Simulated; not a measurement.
## Relaxing I-4 (COD entry) Al2CdS4, size series (168 atoms)

How does I-4 (COD entry) Al2CdS4, size series (168 atoms) relax, and what do bonds, charges and levels look like afterwards?

Program: an electronic-structure code. Level of theory: Kohn-Sham DFT, PBE, PAW (set soft_2), plane waves. Results are calculated unless marked as measured.

### 1. The starting structure

The cell holds 168 atoms: 48 Al, 24 Cd and 96 S. Its edges and angles: a = 11.128 Å, b = 11.128 Å, c = 30.960 Å, α = 90.0°, β = 90.0°, γ = 90.0°. It derives from Al2CdS4 (I-4, COD entry), repeated 2×2×3. I-4 (COD entry) Al2CdS4 (cell 5.564, 5.564, 10.32, 90, 90, 90), 2 x 2 x 3 conventional cells; every coordinate displaced by a Gaussian of 0.08 Å.

Limits known from the start: Sampling is at Γ alone, for a cell whose shortest periodic width is 11 Å.

### 2. Single point at the start

A single point comes first, to see the forces before anything moves.

The input, input.yaml:

```yaml
crystal:
  lattice:
    - [11.128, 0.0, 0.0]
    - [0.0, 11.128, 0.0]
    - [0.0, 0.0, 30.96]
  atoms:
    - { symbol: Al, position: [0.00761, 0.25193, 0.08407] }
    - { symbol: Al, position: [0.24717, 0.99757, 0.25081] }
    - { symbol: Al, position: [0.01222, 0.00187, 0.99639] }
    - { symbol: Al, position: [0.24541, 0.24954, 0.16266] }
    - { symbol: Cd, position: [0.2492, 0.25611, 0.99919] }
    - { symbol: Cd, position: [0.99832, 0.99383, 0.16843] }
    - { symbol: S, position: [0.13999, 0.11753, 0.04345] }
    - { symbol: S, position: [0.38062, 0.38684, 0.03949] }
    - { symbol: S, position: [0.12336, 0.387, 0.29028] }
    - { symbol: S, position: [0.36543, 0.12688, 0.28935] }
    - { symbol: S, position: [0.36116, 0.36889, 0.20606] }
    - { symbol: S, position: [0.11665, 0.13245, 0.20344] }
    - { symbol: S, position: [0.37323, 0.1298, 0.12344] }
    - { symbol: S, position: [0.1304, 0.37355, 0.11844] }
    - { symbol: Al, position: [0.99817, 0.25574, 0.41687] }
    - { symbol: Al, position: [0.24261, 0.98746, 0.58671] }
    - { symbol: Al, position: [0.00519, 0.00063, 0.33842] }
    - { symbol: Al, position: [0.25757, 0.266, 0.50005] }
    - { symbol: Cd, position: [0.25418, 0.24919, 0.33721] }
    - { symbol: Cd, position: [0.99843, 0.99635, 0.49988] }
    - { symbol: S, position: [0.13143, 0.11549, 0.37498] }
    - { symbol: S, position: [0.36916, 0.37919, 0.38087] }
    - { symbol: S, position: [0.12607, 0.37157, 0.61953] }
    - { symbol: S, position: [0.37072, 0.12484, 0.62341] }
    - { symbol: S, position: [0.37637, 0.3793, 0.54814] }
    - { symbol: S, position: [0.11905, 0.12501, 0.54644] }
    - { symbol: S, position: [0.36959, 0.12584, 0.45679] }
    - { symbol: S, position: [0.1311, 0.37021, 0.45328] }
    - { symbol: Al, position: [0.99777, 0.24839, 0.75086] }
    - { symbol: Al, position: [0.27072, 0.98138, 0.91886] }
    - { symbol: Al, position: [0.00048, 0.00661, 0.6671] }
    - { symbol: Al, position: [0.26489, 0.24612, 0.82869] }
    [... 130 atom lines left out ...]
    - { symbol: S, position: [0.63236, 0.87375, 0.95837] }
    - { symbol: S, position: [0.87849, 0.60915, 0.96002] }
    - { symbol: S, position: [0.87892, 0.87265, 0.87712] }
    - { symbol: S, position: [0.62538, 0.63412, 0.87795] }
    - { symbol: S, position: [0.86147, 0.63232, 0.79104] }
    - { symbol: S, position: [0.63473, 0.87781, 0.79618] }
kpoints:
  mp_grid: { grid: [1, 1, 1] }
hamiltonian:
  xc: pbe
scf:
  occupations: { method: fermi_dirac, width: 0.025 }
output:
  forces: true
  stress: true
  populations: intrinsic
  dos:
    method: { smearing: { sigma: 0.15 } }
    de: 0.1
    projected: { site_lists: { Al: [Al], Cd: [Cd], S: [S] } }
  eigenvalues: true
```

The run is started by

```console
$ dft run input.yaml --threads 8 --pin off --max-ram 15872MiB --backend cpu --events-out ev --progress --plain --runs-dir out
```

Numbers of over 12 decimals in the logs are rounded to 6 here.

The log of the run:

```text
Engine: dft, x86_64-unknown-linux-gnu
Pseudopotentials: kind: paw
Pseudopotential: Al, paw, valence charge 3, recommended cutoff 420 eV (normal), Al.paw
Pseudopotential: Cd, paw, valence charge 20, recommended cutoff 420 eV (normal), Cd.paw
Pseudopotential: S, paw, valence charge 6, recommended cutoff 420 eV (normal), S.paw
[... 5 lines on functional and potentials left out ...]
Crystal: 168 atoms, lattice volume = 3833.851 Å³
Basis set: ecut = 420 eV, 74939 PW (Γ), exchange–correlation on 150×150×432 points (8 copies of the dense FFT grid, shifted against one another)
Bands: 768, of which v1, the nominal top of the filled ones, is band 600 counted from 1 (599 counted from 0)
Symmetry: 1 space group operations
Space group: P1 (ITA 1), of the structure as read, at distance tolerance 1.6e-4 Å
k-points: 1
[... 7 lines on functional and potentials left out ...]
Initial density: superposition of atomic densities (neutral atoms: chi_scale 0, normalization atom), corrected by the library's trained network
Initial wavefunctions: pseudopotential atomic-orbital guess
Functional: x = pbe(κ = 0.804, μ = 0.219515), c = pbe(β = 0.066725)
SCF iter   1: F=—  HF=-310643.092026 eV  |F-HF|=—  |Δ(HF+E_count)|=         —  Δρ=8.75e-4  dr2=1.40e-1  ethr=1.77e-3  ⟨swp⟩=6.0  Hψ=3038  notcnv=0  defer=118
preconditioner: auto → Resta (q_TF=auto, 2.248 Å⁻¹)  ε∞=4.5  [insulator: Δε(μ)=2.107 eV  Ē_g=10.242 eV  σ=0.025 eV  W_gap=1.00  n_scr=714 (ndim 8)  ℏωp=19.0 eV  f_vac=0.004  D(μ)=0.00/eV (n_scr^D=0)  ε∞_Penn≈4.5]
SCF iter   2: F=—  HF=-310643.137481 eV  |F-HF|=—  |Δ(HF+E_count)|=   4.55e-2  Δρ=5.01e-4  dr2=7.27e-2  ethr=1.17e-5  ⟨swp⟩=2.0  Hψ=1390  notcnv=0  defer=143
SCF iter   3: F=—  HF=-310643.134188 eV  |F-HF|=—  |Δ(HF+E_count)|=   3.29e-3  Δρ=3.53e-4  dr2=1.50e-2  ethr=6.06e-6  ⟨swp⟩=2.0  Hψ=836  notcnv=0  defer=143
SCF iter   4: F=—  HF=-310643.130641 eV  |F-HF|=—  |Δ(HF+E_count)|=   3.55e-3  Δρ=1.59e-4  dr2=2.49e-3  ethr=1.25e-6  ⟨swp⟩=2.0  Hψ=1013  notcnv=0  defer=143
SCF iter   5: F=—  HF=-310643.130464 eV  |F-HF|=—  |Δ(HF+E_count)|=   1.76e-4  Δρ=8.34e-5  dr2=3.23e-4  ethr=2.08e-7  ⟨swp⟩=2.0  Hψ=1012  notcnv=0  defer=143
SCF iter   6: F=—  HF=-310643.130749 eV  |F-HF|=—  |Δ(HF+E_count)|=   2.84e-4  Δρ=1.63e-5  dr2=1.39e-5  ethr=2.69e-8  ⟨swp⟩=2.0  Hψ=1175  notcnv=0  defer=143
SCF iter   7: F=—  HF=-310643.129318 eV  |F-HF|=—  |Δ(HF+E_count)|=   1.43e-3  Δρ=6.05e-6  dr2=1.51e-6  ethr=1.16e-9  ⟨swp⟩=2.0  Hψ=1272  notcnv=0  defer=163
SCF iter   8: F=—  HF=-310643.129318 eV  |F-HF|=—  |Δ(HF+E_count)|=   3.97e-7  Δρ=2.46e-6  dr2=1.88e-7  ethr=1.26e-10  ⟨swp⟩=2.0  Hψ=1205  notcnv=0  defer=163
SCF iter   9: F=-310643.129318 eV  HF=-310643.129318 eV  |F-HF|=1.57e-9  |Δ(HF+E_count)|=   1.68e-8  Δρ=6.53e-7  dr2=1.43e-8  ethr=8.33e-12  ⟨swp⟩=12.0  Hψ=4363  notcnv=0
SCF 1 converged in 9 iterations: F = -310643.129318 eV  dr2 = 1.43e-8
  greatest PAW one-centre occupation: 1.000 electrons in one spin orbital (limit 2), on the Cd atom at site 116 (counted from 0), in its partial waves of l = 0
SCF converged after 9 iterations
Free energy (F): -310643.129318 eV
Harris-Foulkes:  -310643.129318 eV  (|F-HF|=1.57e-9)
Internal energy: -310643.129318 eV  (E = F + TS)
E sigma→0 (E₀):  -310643.129318 eV
Fermi energy:    5.942289 eV
--- Per-component energies (eV) ---
  E_band       = -13662.405990
  E_kinetic    = 23494.286150
  E_local      = -130550.039098  (includes V_loc(G=0)·N_el)
  E_nonlocal   = 4000.050679
  E_hartree    = 59046.461030
  E_xc         = -15482.266878
  E_vxc        = -15116.374154  (∫ρ·V_xc dr)
  E_paw        = -178043.754127  (= ΣΔE_a)
  E_vpaw       = -13583.244180  (= ΣTr[D̂ρ^β])
  E_aug_tail   = 0.000384  (compensation charges beyond the density's cutoff)
  E_ewald      = -73107.867460
  E_smearing   = -0.000000  (= −TS)
  E_closure    = 0.000000  (closes the sum)
  Σ components = -310643.129318   (vs F -310643.129318, Δ=0.00e0)
--- Forces (eV/Å), atoms counted from 1 ---
  atom   1  Al    -0.97009494    -0.65675836    -0.82866107
  atom   2  Al    -0.41520709    -0.08054695    -0.77432730
  atom   3  Al    -1.31063011     1.10050639     1.88603695
  atom   4  Al    -0.38307417     0.17885882     0.00395225
  atom   5  Cd     1.00328756    -0.63334990     1.00831550
  atom   6  Cd    -1.09021774    -0.19691903    -0.92879010
  atom   7  S     -2.24457527    -0.73924966     0.80169868
  atom   8  S      1.27672210     0.08457845     1.13082780
  atom   9  S     -0.60255829     0.77403647     0.09080919
  atom  10  S      1.77470347    -1.99939871    -0.59682605
  atom  11  S     -0.51706720     0.10499389     0.69564270
  atom  12  S      2.55229519     0.87231079     1.90469492
  atom  13  S     -0.65846921     0.99492408    -0.90163244
  atom  14  S      0.65003010    -0.37018812     0.51344920
[...]
atom 167  S      0.00836998     0.21980028    -0.74824635
  atom 168  S     -0.26957502    -1.47503561    -2.45822977
  max |Σ_I F_I| component: 1.31e-5 eV/Å
--- Stress (GPa, compression-positive) ---
        0.826275       0.064447      -0.207548
        0.064450       0.952238       0.626939
       -0.207545       0.626941       1.926529
  P = ⅓ Tr σ = 1.2350 GPa (12.350 kbar)
--- Band table (eV) ---
  k-point 0: bands = ["-97.0704", "-96.9549", "-96.9368", "-96.9143", [... 752 levels ...], "10.9069", "10.9178", "10.9305", "10.9373", "10.9586", "10.9762", "10.9926", "11.0040", "11.0243", "11.0374", "11.0459", "11.0705"]
--- intrinsic populations: 168 sites ---
  site symbol       q [e]
     0     Al      2.4725
     1     Al      2.4799
     2     Al      2.4260
[...]
167      S      6.6159
  spilling = -0.000000 (of n_electrons = 1200.000000)
```

Elapsed: 28 s, on 8 threads of AMD EPYC 9R45, shared host; peak memory 6.6 GiB; 3.4 min of CPU time.

The run gave:

| Item | Value |
| --- | --- |
| free energy | -310643.1293 eV |
| free energy per atom | -1849.0662 eV/atom |
| SCF cycles | 9 |
| pressure | 1.235 GPa |
| r.m.s. force component | 1.173 eV/Å |
| longest force | 4.677 eV/Å |
| Fermi energy | 5.942 eV |
| gap (highest filled to lowest empty level) | 2.017 eV |

The r.m.s. force component of 1.2 eV/Å and the pressure of 1.2 GPa set the starting point.

Length of the force by element:

| element | coordination | atoms | mean length of the force (eV/Å) | spread | least | most |
| --- | --- | --- | --- | --- | --- | --- |
| Al | all | 48 | 1.52 | 0.838 | 0.416 | 4.56 |
| Cd | all | 24 | 1.35 | 0.442 | 0.577 | 2.44 |
| S | all | 96 | 2.11 | 0.876 | 0.720 | 4.68 |

### 3. Cell and atoms relaxed

The cell is relaxed with the atoms, since the starting lattice needn't suit this functional.

input.yaml, the sections that differ from step 2:

```yaml
output:
  forces: true
relax:
  f_tol: 0.05
  max_steps: 81
  cell: {}
# crystal, kpoints, hamiltonian, scf: as in step 2
```

The log of the run:

```text
[...]
Crystal: 168 atoms, lattice volume = 3833.851 Å³
Basis set: ecut = 420 eV, 74939 PW (Γ), exchange–correlation on 150×150×432 points (8 copies of the dense FFT grid, shifted against one another)
Bands: 768, of which v1, the nominal top of the filled ones, is band 600 counted from 1 (599 counted from 0)
Symmetry: 1 space group operations
[...]
k-points: 1
[...]
SCF iter   1: F=—  HF=-310643.092024 eV  |F-HF|=—  |Δ(HF+E_count)|=         —  Δρ=8.75e-4  dr2=1.40e-1  ethr=1.77e-3  ⟨swp⟩=6.0  Hψ=3038  notcnv=0  defer=118
[...]
SCF iter   9: F=-310643.129318 eV  HF=-310643.129318 eV  |F-HF|=1.51e-9  |Δ(HF+E_count)|=   1.64e-8  Δρ=6.54e-7  dr2=1.43e-8  ethr=8.33e-12  ⟨swp⟩=3.0  Hψ=1972  notcnv=0
SCF 1 converged in 9 iterations: F = -310643.129318 eV  dr2 = 1.43e-8
[...]
relax step   1: F+E_penalty+E_count = -310643.12931840 eV  Δ(F+E_penalty+E_count) = +0.000e0 eV  max|allowed force component| = 3.604e0 eV/Å  Δτ_max = 0.0000 Å  P = +1.235 GPa  Ω = 3833.851 Å³  (9 SCF iters, dr2 threshold 1.00e-7 eV, accepted)
[...]
relax step   2: F+E_penalty+E_count = -310663.87646853 eV  Δ(F+E_penalty+E_count) = -2.075e1 eV  max|allowed force component| = 1.314e0 eV/Å  Δτ_max = 0.1936 Å  P = -0.185 GPa  Ω = 3869.111 Å³  energy of the carried Pulay correction = -5.394e-3 eV  (7 SCF iters, dr2 threshold 1.68e-5 eV, accepted)
[...]
relax step   3: F+E_penalty+E_count = -310668.88565181 eV  Δ(F+E_penalty+E_count) = -5.009e0 eV  max|allowed force component| = 1.931e-1 eV/Å  Δτ_max = 0.2000 Å  P = -0.024 GPa  Ω = 3903.491 Å³  energy of the carried Pulay correction = -1.061e-2 eV  (7 SCF iters, dr2 threshold 1.68e-5 eV, accepted)
[...]
relax step   4: F+E_penalty+E_count = -310668.98814793 eV  Δ(F+E_penalty+E_count) = -1.025e-1 eV  max|allowed force component| = 1.748e-2 eV/Å  Δτ_max = 0.0370 Å  P = -0.003 GPa  Ω = 3920.827 Å³  energy of the carried Pulay correction = -1.322e-2 eV  (6 SCF iters, dr2 threshold 2.33e-6 eV, accepted)
[...]
relax step   5: F+E_penalty+E_count = -310669.00293293 eV  Δ(F+E_penalty+E_count) = -1.479e-2 eV  max|allowed force component| = 1.749e-2 eV/Å  Δτ_max = 0.0000 Å  P = -0.000 GPa  Ω = 3920.827 Å³  stress off target by 1.21e-2 GPa  SCF on the basis re-selected at this cell (its energy is not comparable with the rows above)  (6 SCF iters)
basis re-selected at this cell: Δ(F+E_penalty+E_count) = -1.479e-2 eV, ΔP = +0.003 GPa vs the last step (what re-selecting the basis moved, of the pressure what is left beyond the Pulay correction that the steps carried, after the strain that the cell walked since its last selection, [...]
SCF converged after 6 iterations
Free energy (F): -310669.002933 eV
[...]
Internal energy: -310669.002933 eV  (E = F + TS)
E sigma→0 (E₀):  -310669.002933 eV
Fermi energy:    5.394321 eV
[...]
--- Forces (eV/Å), atoms counted from 1 ---
  atom   1  Al    -0.00286317     0.00070621     0.00116995
  atom   2  Al     0.00355597     0.00297085    -0.00473700
  atom   3  Al    -0.00112106    -0.00233520     0.00369584
  atom   4  Al     0.00523856    -0.00088211    -0.00110577
  atom   5  Cd     0.00255657    -0.00050625    -0.00397268
  atom   6  Cd    -0.00661430     0.00046766    -0.00701392
  atom   7  S     -0.00515834    -0.00463134    -0.00176864
  atom   8  S      0.00051679     0.00909449    -0.00238305
  atom   9  S     -0.00415695    -0.00086705     0.00679880
  atom  10  S      0.00898528     0.00062723     0.01092068
  atom  11  S     -0.00128262    -0.00329014     0.00201663
  atom  12  S      0.00377551     0.00108213     0.00377498
  atom  13  S     -0.00721543     0.00224979     0.00355206
  atom  14  S      0.00060650    -0.00392651     0.00275996
[...]
atom 167  S     -0.00236724     0.00743858     0.00068189
  atom 168  S     -0.00089225    -0.00146605    -0.00898829
  max |Σ_I F_I| component: 7.72e-6 eV/Å
--- Stress (GPa, compression-positive) ---
        0.006043       0.000749       0.003163
        0.000748       0.004003      -0.002075
        0.003163      -0.002075      -0.011273
  P = ⅓ Tr σ = -0.0004 GPa (-0.004 kbar)
--- Relaxed structure (4 steps of the walk, 4 accepted, 1 SCFs on fresh bases) ---
  F+E_penalty+E_count = -310669.00293293 eV   max|allowed force component| = 1.749e-2 eV/Å   (the final SCF, on the basis selected at the relaxed cell)
  cell:  # Å, volume = 3920.8268 Å³
    - [11.287380, 3.3354741595678976e-5, -0.000346782]
    - [3.3354741595678976e-5, 11.288348, 0.000649079]
    - [-0.000964807, 0.00180585, 30.771886]
  atoms:
    - { symbol: Al, position: [-0.000653483, 0.250729, 0.083303] }
    - { symbol: Al, position: [0.249343, 1.000663, 0.249922] }
    - { symbol: Al, position: [-0.000444039, 0.000701014, 0.999982] }
    - { symbol: Al, position: [0.249362, 0.250862, 0.166577] }
[...]
- { symbol: S, position: [0.631055, 0.860335, 0.788808] }
```

Run time: 84 s. Hardware: 8 threads; peak memory 6.6 GiB.

Step by step:

| step | energy less that of the first step (eV) | largest force component (eV/Å) | pressure (GPa) | volume (Å³) |
| --- | --- | --- | --- | --- |
| 1 | 0.0000 | 3.6036 | 1.24 | 3833.85 |
| 2 | -20.7472 | 1.3135 | -0.18 | 3869.11 |
| 3 | -25.7563 | 0.1931 | -0.02 | 3903.49 |
| 4 | -25.8588 | 0.0175 | 0.00 | 3920.83 |
| 5* | -25.8736 | 0.0175 | 0.00 | 3920.83 |

Relaxation steps marked * repeat the geometry before them on a plane-wave basis chosen anew for their cell, so energy and pressure can jump there.

| cell as run | before | after | change |
| --- | --- | --- | --- |
| a (Å) | 11.128 | 11.287 | +1.4 % |
| b (Å) | 11.128 | 11.288 | +1.4 % |
| c (Å) | 30.960 | 30.772 | -0.6 % |
| volume (Å³/atom) | 22.82 | 23.34 | +2.3 % |

The atoms that moved most (Å, as changes of fractional coordinates times the final cell):

| atom | dx | dy | dz | length |
| --- | --- | --- | --- | --- |
| S65 | 0.159 | 0.323 | -0.035 | 0.362 |
| S120 | 0.272 | 0.225 | 0.053 | 0.357 |
| S12 | 0.259 | -0.001 | 0.237 | 0.351 |
| S7 | -0.346 | 0.019 | 0.034 | 0.348 |
| Al30 | -0.239 | 0.217 | -0.069 | 0.330 |
| S53 | -0.260 | 0.161 | 0.123 | 0.330 |
| S37 | -0.049 | 0.310 | -0.094 | 0.328 |
| S136 | 0.025 | -0.325 | 0.001 | 0.326 |

The relaxation changed the energy by -154 meV/atom, and atoms moved by 0.18 Å r.m.s., 0.36 Å at most.

### 4. Structure statistics after relaxation

Bonds before and after, by the cutoffs listed below:

| pair | bonds before | bonds after | mean before (Å) | mean after (Å) | spread before (Å) | spread after (Å) |
| --- | --- | --- | --- | --- | --- | --- |
| S-Al | 191 | 192 | 2.353 | 2.277 | 0.109 | 0.004 |
| S-Cd | 96 | 96 | 2.417 | 2.566 | 0.093 | 0.001 |

Density 2.99 g/cm³, 23.34 Å³ an atom.

g(r), total and by pair (bins of 0.2 Å):

| r (Å) | total | S-S | S-Al | S-Cd | Al-Al | Al-Cd | Cd-Cd |
| --- | --- | --- | --- | --- | --- | --- | --- |
| 2.20 | 4.10 | 0.00 | 12.55 | 0.00 | 0.00 | 0.00 | 0.00 |
| 2.40 | 0.00 | 0.00 | 0.00 | 0.00 | 0.00 | 0.00 | 0.00 |
| 2.60 | 1.60 | 0.00 | 0.00 | 9.80 | 0.00 | 0.00 | 0.00 |
| 2.80 | 0.00 | 0.00 | 0.00 | 0.00 | 0.00 | 0.00 | 0.00 |
| 3.00 | 0.00 | 0.00 | 0.00 | 0.00 | 0.00 | 0.00 | 0.00 |
| 3.20 | 0.00 | 0.00 | 0.00 | 0.00 | 0.00 | 0.00 | 0.00 |
| 3.40 | 0.00 | 0.00 | 0.00 | 0.00 | 0.00 | 0.00 | 0.00 |
| 3.60 | 1.21 | 3.71 | 0.00 | 0.00 | 0.00 | 0.00 | 0.00 |
| 3.80 | 3.29 | 5.64 | 0.00 | 0.00 | 8.90 | 8.90 | 0.00 |
| 4.00 | 0.67 | 0.00 | 0.00 | 0.00 | 0.00 | 8.25 | 0.00 |
| 4.20 | 1.54 | 2.87 | 0.00 | 3.73 | 0.00 | 0.00 | 0.00 |
| 4.40 | 1.49 | 0.87 | 3.70 | 0.00 | 0.00 | 0.00 | 0.00 |
| 4.60 | 1.91 | 0.00 | 2.78 | 6.15 | 0.00 | 0.00 | 0.00 |
| 4.80 | 0.92 | 0.00 | 2.82 | 0.00 | 0.00 | 0.00 | 0.00 |
| 5.00 | 0.00 | 0.00 | 0.00 | 0.00 | 0.00 | 0.00 | 0.00 |
| 5.20 | 0.60 | 1.24 | 0.00 | 0.00 | 0.00 | 2.48 | 0.00 |
| 5.40 | 0.00 | 0.00 | 0.00 | 0.00 | 0.00 | 0.00 | 0.00 |
| 5.60 | 1.18 | 2.06 | 0.00 | 0.00 | 4.11 | 0.00 | 8.20 |
| 5.80 | 1.26 | 0.00 | 2.91 | 1.91 | 0.00 | 0.00 | 0.00 |
| 6.00 | 0.89 | 0.00 | 0.90 | 3.67 | 0.00 | 0.00 | 0.00 |
| 6.20 | 0.28 | 0.00 | 0.85 | 0.00 | 0.00 | 0.00 | 0.00 |
| 6.40 | 1.64 | 2.44 | 0.81 | 0.00 | 4.94 | 0.00 | 8.25 |
| 6.60 | 1.16 | 2.26 | 0.73 | 0.00 | 1.24 | 0.00 | 4.07 |
| 6.80 | 1.80 | 1.31 | 0.69 | 1.43 | 5.60 | 5.60 | 0.00 |
| 7.00 | 1.09 | 2.67 | 0.68 | 0.00 | 0.00 | 0.00 | 0.00 |
| 7.20 | 1.03 | 0.00 | 2.54 | 1.25 | 0.00 | 0.00 | 0.00 |
| 7.40 | 0.60 | 0.60 | 0.60 | 1.24 | 0.00 | 0.00 | 0.00 |
| 7.60 | 0.92 | 0.57 | 0.56 | 1.09 | 0.00 | 4.47 | 0.00 |

Bonds by pair of elements; cutoffs follow the first minimum of g(r), held within bounds set by covalent radii, and pairs that aren't listed don't count as bonded:

| pair A-B | cutoff (Å) | bonds | mean length (Å) | spread (Å) | shortest (Å) | B about A | A about B |
| --- | --- | --- | --- | --- | --- | --- | --- |
| S-Al | 2.68 | 192 | 2.28 | 0.004 | 2.27 | 2 | 4 |
| S-Cd | 2.98 | 96 | 2.57 | 0.001 | 2.56 | 1 | 4 |

How many atoms have how many bonded neighbours:

| element | mean | 3 | 4 |
| --- | --- | --- | --- |
| Al | 4 | 0 | 48 |
| Cd | 4 | 0 | 24 |
| S | 3 | 96 | 0 |

Bond angles, per cent of each kind in bins of 5°:

| angle (°) | S-Al-S | Al-S-Cd | S-Cd-S | Al-S-Al |
| --- | --- | --- | --- | --- |
| 100–105 | 0.0 | 50.0 | 0.0 | 0.0 |
| 105–110 | 50.0 | 0.0 | 66.7 | 0.0 |
| 110–115 | 33.3 | 50.0 | 0.0 | 100.0 |
| 115–120 | 16.7 | 0.0 | 33.3 | 0.0 |

Bond angles (no mean is given where the spread exceeds 20°):

| angle | count | mean (°) | spread (°) |
| --- | --- | --- | --- |
| S-Al-S | 288 | 110 | 3.9 |
| Al-S-Cd | 192 | 107 | 3.4 |
| S-Cd-S | 144 | 110 | 4.2 |
| Al-S-Al | 96 | 114 | 0.1 |

Rings of the network by King's shortest-path rule, up to 12 atoms, one path for each pair of neighbours; H, halogens, alkali and alkaline-earth atoms are left out, and the last column divides by all other atoms, bonded or not:

| ring size (atoms) | rings | per network atom |
| --- | --- | --- |
| 6 | 96 | 0.571 |
| 8 | 48 | 0.286 |

By these cutoffs all Al atoms have 4, all Cd atoms have 4 and all S atoms have 3 bonded neighbours. The S-Al-S angle averages 110° with a spread of 4°. Rings of 6 atoms are the most common (67 % of those counted); sizes run from 6 to 8.

[end of part 1 of 2]

[Logs are printed without paths, hosts, clocks, repeated set-up lines and the standing remarks that a program may print on its own settings, such as how far it seeks lower states.]

[Hosts, paths, dates, database ids (printed as entryN), source tags and the programs' standing remarks are cut or masked in the printed files.]
